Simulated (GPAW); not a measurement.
Planning a run of GPAW 26.7.0 on CaS (Oldhamite). The input:

```python
import json
import numpy as np
from gpaw.mpi import world
from gpaw.response.g0w0 import G0W0

gw = G0W0('full.gpw',
    filename='gw',
    kpts=[0, 5],
    bands=(6, 10),
    ecut=125,
    nbands=145,
    integrate_gamma='WS',
    frequencies={'type': 'nonlinear', 'domega0': 0.6, 'omega2': 30.0},
    eta=0.05,
    nblocksmax=True)
gw.calculate()
res = {mode: {k: v for k, v in r.items() if k != 'sigma_eskwn'}
       for mode, r in gw.all_results.items()}

if world.rank == 0:
    with open('result.json', 'w') as f:
        json.dump(res, f, default=lambda x: x.tolist())
```

The database entry behind the starting cell differs from later determinations by our own check (0.1 to 0.3 % short, probably kX units), so it need not match the best structure at ambient conditions.

```sh
mpirun -n 4 gpaw python run.py
```

The stored states that it reads are on a 4×4×4 mesh. Symmetry: Fm-3m, No. 225, cubic system. The conventional cell has a = 5.686 Å, b = 5.686 Å, c = 5.686 Å, α = 90.00°, β = 90.00°, γ = 90.00°. Nearest to Ca lie 6 S at 2.84 Å. S has 6 Ca at 2.84 Å nearest. Farther neighbours and most contacts between anions are not listed.

Q: How long will it take on 4 MPI ranks of Arm Neoverse V2, shared host, and how much memory?

It took 25 s; on shared hardware allow 12 s to 49 s. Peak host memory was 1.1 GiB.

The screening grows as filled bands × empty bands × pairs of k points, times the square of the screening basis for the matrix.

[Paths, hosts, dates, memory and timing lines, banners, echoed tables and standing remarks are left out of the program output.]

[Logs are printed without paths, hosts, clocks, repeated set-up lines and the standing remarks that a program may print on its own settings, such as how far it seeks lower states.]

[Runs of the session that timed out or met a known fault of the program may be left out.]

[Hosts, paths, dates, database ids (printed as entryN), source tags and the programs' standing remarks are cut or masked in the printed files.]
